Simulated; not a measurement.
**In2O3 (R-3c):Li_i (void), thermodynamic levels from a 80-atom cell**

Charge states of Li_i (void) in In2O3 (R-3c), set against the band edges. Model: a cell of 80 host atoms with 1 Li put in.

Method: place-levels on r2SCAN runs: charge-transition levels and formation energies with image-charge correction and potential alignment at the atomic sites; PAW set soft_1.

The experiments to compare with:

For In2O3, rhombohedral (corundum-type), from the matched diffraction card and hexagonal indexing (hydrothermally grown microspheres, annealed at 400 C), “Fabrication and performance enhancement of an In2O3/BiVO4 heterojunction for N-butanol gas sensing applications” (2024, pmc:11650617) gives, by UV-visible absorption, Tauc-type extrapolation: band gap (optical gap from linear extrapolation of the absorption edge) 3.08 eV [Tauc-type extrapolation of powder absorption edge; transition type (direct or indirect) …].

Report form: the programs' logs are mostly left out.

**1. The structure**

The cell holds 81 atoms: 32 In, 48 O and 1 Li. Cell: a = 11.607 Å, b = 11.607 Å, c = 11.607 Å, α = 56.7°, β = 56.7°, γ = 56.7°. It derives from In2O3 (space group R-3c). Nearest the centre at fractional (0.267, 0.221, 0.262): Li81 at 0.00 Å, O8 at 2.10 Å, O7 at 2.10 Å, In1 at 2.10 Å, In3 at 2.10 Å, O6 at 2.31 Å, O10 at 2.31 Å, O9 at 2.50 Å.

Known beforehand: the electronic dielectric constant, (5.22, 5.22, 4.98), and the static one, (12.14, 12.14, 15.15), computed on the host (DFPT, PBEsol, on the r2SCAN cell), and a cell off the functional's own equilibrium shifts the ionic part.

The cell's shortest repeat is 11.0 Å.

**2. Charge states**

A transition level is the Fermi level at which two charge states cost the same, so each charge needs its own total energy, at its own relaxed structure.

Each atom starts 0.05 Å or so off its site in a random direction. Forces are taken at one point at (¼, ¼, ¼). The cell holds 1 electron fewer than the neutral one, with a uniform background that keeps it neutral on the whole.

The sampling was tested on the host first: at the k-points planned (1x1x1 shifted 0.25 0.25 0.25) its energy lies 0.006 eV an atom from the dense-mesh value, under the bound of 0.02 eV set for this test; that bounds the host's error, not the defect's.

One of the inputs; charge, spin and start change from state to state.

Input file qp1.relax/input.yaml:

```yaml
crystal:
  lattice:
    - [5.50869548, 3.18044685, 9.70899349]
    - [-5.50869548, 3.18044685, 9.70899349]
    - [0.0, -6.36089361, 9.70899352]
  atoms:
    - { symbol: In, position: [0.32146711, 0.32146711, 0.32146711] }
    - { symbol: In, position: [0.42853289, 0.42853289, 0.42853289] }
    - { symbol: In, position: [0.17853289, 0.17853289, 0.17853289] }
[... 1 atom line left out ...]
    - { symbol: O, position: [0.02329444, 0.375, 0.22670556] }
    - { symbol: O, position: [0.375, 0.22670556, 0.02329444] }
    - { symbol: O, position: [0.22670556, 0.02329444, 0.375] }
    - { symbol: O, position: [0.47670556, 0.125, 0.27329444] }
    - { symbol: O, position: [0.27329444, 0.47670556, 0.125] }
    - { symbol: O, position: [0.125, 0.27329444, 0.47670556] }
[... 1 atom line left out ...]
    - { symbol: In, position: [0.42853289, 0.42853289, 0.92853289] }
[... 1 atom line left out ...]
    - { symbol: In, position: [0.07146711, 0.07146711, 0.57146711] }
[... 7 atom lines left out ...]
    - { symbol: In, position: [0.42853289, 0.92853289, 0.42853289] }
[... 1 atom line left out ...]
    - { symbol: In, position: [0.07146711, 0.57146711, 0.07146711] }
[... 4 atom lines left out ...]
    - { symbol: O, position: [0.27329444, 0.97670556, 0.125] }
[... 9 atom lines left out ...]
    - { symbol: O, position: [0.27329444, 0.97670556, 0.625] }
[... 2 atom lines left out ...]
    - { symbol: In, position: [0.92853289, 0.42853289, 0.42853289] }
[... 1 atom line left out ...]
    - { symbol: In, position: [0.57146711, 0.07146711, 0.07146711] }
[... 11 atom lines left out ...]
    - { symbol: O, position: [0.875, 0.22670556, 0.52329444] }
[... 3 atom lines left out ...]
    - { symbol: O, position: [0.625, 0.27329444, 0.97670556] }
[... 4 atom lines left out ...]
    - { symbol: O, position: [0.52329444, 0.875, 0.22670556] }
[... 15 atom lines left out ...]
    - { symbol: Li, position: [0.266581, 0.22134, 0.262079] }
  host:
    repeats: [2, 2, 2]
    atoms:
      - { symbol: In, position: [0.64293421, 0.64293421, 0.64293421] }
      - { symbol: In, position: [0.85706579, 0.85706579, 0.85706579] }
      # ... 8 more atoms of the perfect host
total_charge: 1
basis:
  ecutwfc: 500
  xc_grid: 2
hamiltonian:
  xc: r2scan
  pseudopotentials: { kind: paw, paw: { folder: soft_1 } }
kpoints:
  mp_grid: { grid: [1, 1, 1], shift: [0.25, 0.25, 0.25] }
scf:
  occupations: { method: fixed }
  max_iter: 80
output:
  forces: true
  charged_corrections:
    epsilon: [5.22, 5.22, 4.98]
    static_epsilon: [12.14, 12.14, 15.15]
    defect_position: [0.266581, 0.22134, 0.262079]
relax:
  f_tol: 0.02
  max_steps: 80
  random_displacement: { amplitude: 0.05, seed: 7770 }
checkpoint:
  write: "../qp1.relax.run"
  compress: false
  write_wavefunctions: true
  write_every: 100000
```

Started as:

```sh
$ dft run input.yaml --threads 4 --pin off --max-ram 15073MiB --backend cpu --events-out ev --progress --plain --runs-dir out
```

The relaxed structure is kept and the sampling changed to a 2×2×2 shifted mesh.

The run of this state that the levels use, under r2SCAN:

Input file qp1.point/input.yaml:

```yaml
crystal:
  checkpoint: "../qp1.relax.run"
  host: checkpoint
total_charge: 1
basis:
  ecutwfc: 500
  xc_grid: 2
hamiltonian:
  xc: r2scan
  pseudopotentials: { kind: paw, paw: { folder: soft_1 } }
kpoints:
  mp_grid: { grid: [2, 2, 2], shift: [0.5, 0.5, 0.5] }
scf:
  occupations: { method: fermi_dirac, width: 0.01 }
  max_iter: 80
output:
  forces: true
  eigenvalues: true
  charged_corrections:
    epsilon: [5.22, 5.22, 4.98]
    static_epsilon: [12.14, 12.14, 15.15]
    defect_position: [0.266581, 0.22134, 0.262079]
  eigenstates: { localisation: true }
  populations: true
  band_densities: [{ bands: [v1, v1] }, { bands: [c1, c1] }]
  write_density: true
  write_potential: true
  volumetric_format: npy
checkpoint:
  read: "../qp1.relax.run"
  write: "../qp1.point.run"
  compress: false
  write_wavefunctions: false
  write_every: 100000
```

Relaxations under r2SCAN at one point at (¼, ¼, ¼); times on 4 threads of Arm Neoverse V1, shared host:

```csv
charge,moment (μB),occupations,outcome,steps,largest displacement against the far atoms (Å),time
0,1,fixed,converged,6,0.32,11 min
+1,0,fixed,converged,9,0.31,6.4 min
```

Single points under r2SCAN at a 2×2×2 shifted mesh; times on 4 threads of Arm Neoverse V1, shared host:

```csv
charge,moment (μB),occupations,outcome,time
0,1,fermi-dirac,converged,9.6 min
+1,0,fermi-dirac,converged,4.3 min
```

Distances (Å) from Li81 to the nearest atoms after relaxation with r2SCAN:

```csv
charge,moment (μB),1.,2.,3.,4.,5.,6.
0,1,O 2.16,O 2.17,O 2.17,O 2.17,O 2.18,O 2.18
+1,0,O 2.16,O 2.16,O 2.17,O 2.18,O 2.19,O 2.19
```

**3. Levels against the band edges, r2SCAN**

A charged cell interacts with its images and the background, and its potential has another zero than the host's. place-levels removes the first by a point-charge model, screened by the static dielectric constant since the ions have relaxed around the charge, and the second by comparing potentials at atoms far from the defect.

The host is a run of the defect-free crystal in the same cutoffs, grids and k-points, so that basis and sampling errors cancel in part in the differences. The host is run in a cell of 10 atoms on a matching mesh. Its band edges are searched through the zone by a band path, so the gap is smaller than, or equal to, that on the mesh. Chemical potentials are energies per atom of Li (bcc), run with the same functional and cutoff.

Input file levels.point.yaml:

```yaml
host:
  run: host.point.run
states: [q0_M1.point.run, qp1.point.run]
geometry_from:
  q0_M1.point.run: q0_M1.relax.run
  qp1.point.run: qp1.relax.run
  host.point.run: host.relax.run
chemical_potentials:
  Li:
    energy: -205.132397
    dataset: <sha256 of the dataset>
epsilon: [5.22, 5.22, 4.98]
static_epsilon: [12.14, 12.14, 15.15]
vertical:
  - { from: qp1.point.run, to: qp1.point_neutral.run }
```

Started as:

```sh
$ dft place-levels levels.point.yaml -- --threads 4 --pin off --max-ram 15073MiB
```

The job ended after 0.26 s (4 threads of Arm Neoverse V1, shared host).

Levels between the charges placed, in eV above the valence top:

```csv
,gap (eV),(+1/0)
r2SCAN,1.80,1.82
```

Corrections by state:

```csv
charge,moment (μB),image terms and alignment (eV),band filling (eV),ε used,"over the lowest of its charge, as the program ranks them, band filling apart (eV)"
+1,0.0,0.197,-,"principal values (12.14, 12.14, 15.15)",0.000
0,1.0,0.000,-1.031,-,0.000
```

The charged structures listed were also run neutral, and place-levels reads from each pair, by the potential or the spins, how wide the charge is by which they differ; that can be the carrier of either run.

```csv
charge,rms radius (Å),spread where it is widest against the cell (Å),wide from (Å),reading
+1,7.6,4.38,1.57,wide
```

The neutral runs of these pairs need not share the spin of the lowest neutral state, and very wide values only mean spread over the cell.

From the program's caveats on the states, each cut to its opening words:

- charge +1: it parts from the run at its places by a charge that spreads by about 4.4 Å along one vector (1.6 Å or more is wide), by its potential at epsilon [5.22, 5.22, [...]
- charge 0 (1 μB): a band-filling correction moves a carrier to the host's band edge, which changes its energy by -1.031 eV
- charge 0 (1 μB): its moments are held at its close (magnetization.spin_locking), by a field of 0.487 eV a Bohr magneton, and its energy and levels are of the state that this [...]
- charge 0 (1 μB): flagged: stability check not made

Formation energies (eV), elemental references (Δμ(Li) = 0.00 eV):

```csv
charge,Fermi level at the valence top,at the conduction bottom
+1,-3.22,-1.42
0,-1.40,-1.40
```

**4. Effect of the sampling**

The relaxations' own energies give the levels at their sampling, for comparison.

Input file levels.relax_mesh.yaml:

```yaml
host:
  run: host.relax.run
states: [q0_M1.relax.run, qp1.relax.run]
chemical_potentials:
  Li:
    energy: -205.132397
    dataset: <sha256 of the dataset>
```

Started as:

```sh
$ dft place-levels levels.relax_mesh.yaml -- --threads 4 --pin off --max-ram 15073MiB
```

It took 0.1 s on 4 threads.

Levels between neighbouring charges, in eV above the valence top:

```csv
,gap (eV),(+1/0)
"one point at (¼, ¼, ¼)",1.80,1.81
a 2×2×2 shifted mesh,1.80,1.82
```

Going from one point at (¼, ¼, ¼) to a 2×2×2 shifted mesh moves formation energies against the elements by up to 0.00 eV; band-filling terms, which differ between samplings, are in these energies.

**5. What came out**

```yaml
gap_of_the_host: 1.80 eV (r2SCAN)
level_plus_1_over_0: 1.82 eV above the valence top, past the conduction bottom (2.85 eV above the valence top without the band-filling term)
lowest_of_the_charges_placed_just_above_the_valence_top_0p02_ev: +1
lowest_of_the_charges_placed_just_below_the_conduction_bottom_0p02_ev: +1
lowest_formation_energy_at_mid_gap_of_the_charges_run_elemental_references: -2.32 eV
```

What this shows: Of the charges placed (0 and +1), +1 is the lowest from 0.02 eV above the valence top to 0.02 eV below the conduction bottom, a gap of 1.80 eV. Charges above +1 and below 0 were not placed, so these runs say nothing of levels that involve them. States placed: +1 at 0 μB; 0 at 1 μB. Other spin states or structures, where not listed, weren't placed. The program finds carriers beyond a band edge of the host and adds a band-filling term at charge 0 (-1.03 eV); steps to such a charge show no bound level, and a defect level inside a band would be read the same way. Li is taken at its element; compounds, which aren't counted here, bound the chemical potentials and would shift these formation energies. The lowest formation energy (elemental references) is negative across the gap, so the defect would form by itself: these chemical potentials lie beyond what competing compounds allow, or the host is unstable against it. Going from one point at (¼, ¼, ¼) to a 2×2×2 shifted mesh moves formation energies against the elements by up to 0.00 eV; band-filling terms, which differ between samplings, are in these energies. Keep in mind: r2SCAN makes the gap too small and tends to spread out bound carriers; where a gas molecule sets a chemical potential or the host's formation energy, its binding is uncorrected; spin–orbit coupling, which can matter with heavy atoms, is left out.

Computed beside measured:

```
                                                                                                 quantity  measured           r2SCAN
band gap (least gap of the host; the measured gap is an optical one, which needn't be the least gap) (eV)      3.08  1.80 (-1.28 eV)
```

Measured values from pmc:11650617 (2024).

**Verdict.** The band gap is off by -1.28 eV. Local and semilocal functionals usually give gaps below the measured ones. An optical gap can lie under the band gap by the exciton's binding. Spin-orbit coupling, left out here, can change the gap with such heavy elements. Zero-point and thermal motion shift the measured gap.

[Logs are printed without paths, hosts, clocks, repeated set-up lines and the standing remarks that a program may print on its own settings, such as how far it seeks lower states.]

[Hosts, paths, dates, database ids (printed as entryN), source tags and the programs' standing remarks are cut or masked in the printed files.]

[Where a table of states has a column of steps, it counts the stored structures, which are thinned; the runs took as many ionic steps or more.]

[A defect's name tells the site on which it was built; relaxed atoms can leave that site.]

[For some hosts the program warned that the k-mesh of the response run may be too coarse for force constants and the static dielectric constant; such warnings are not shown here.]
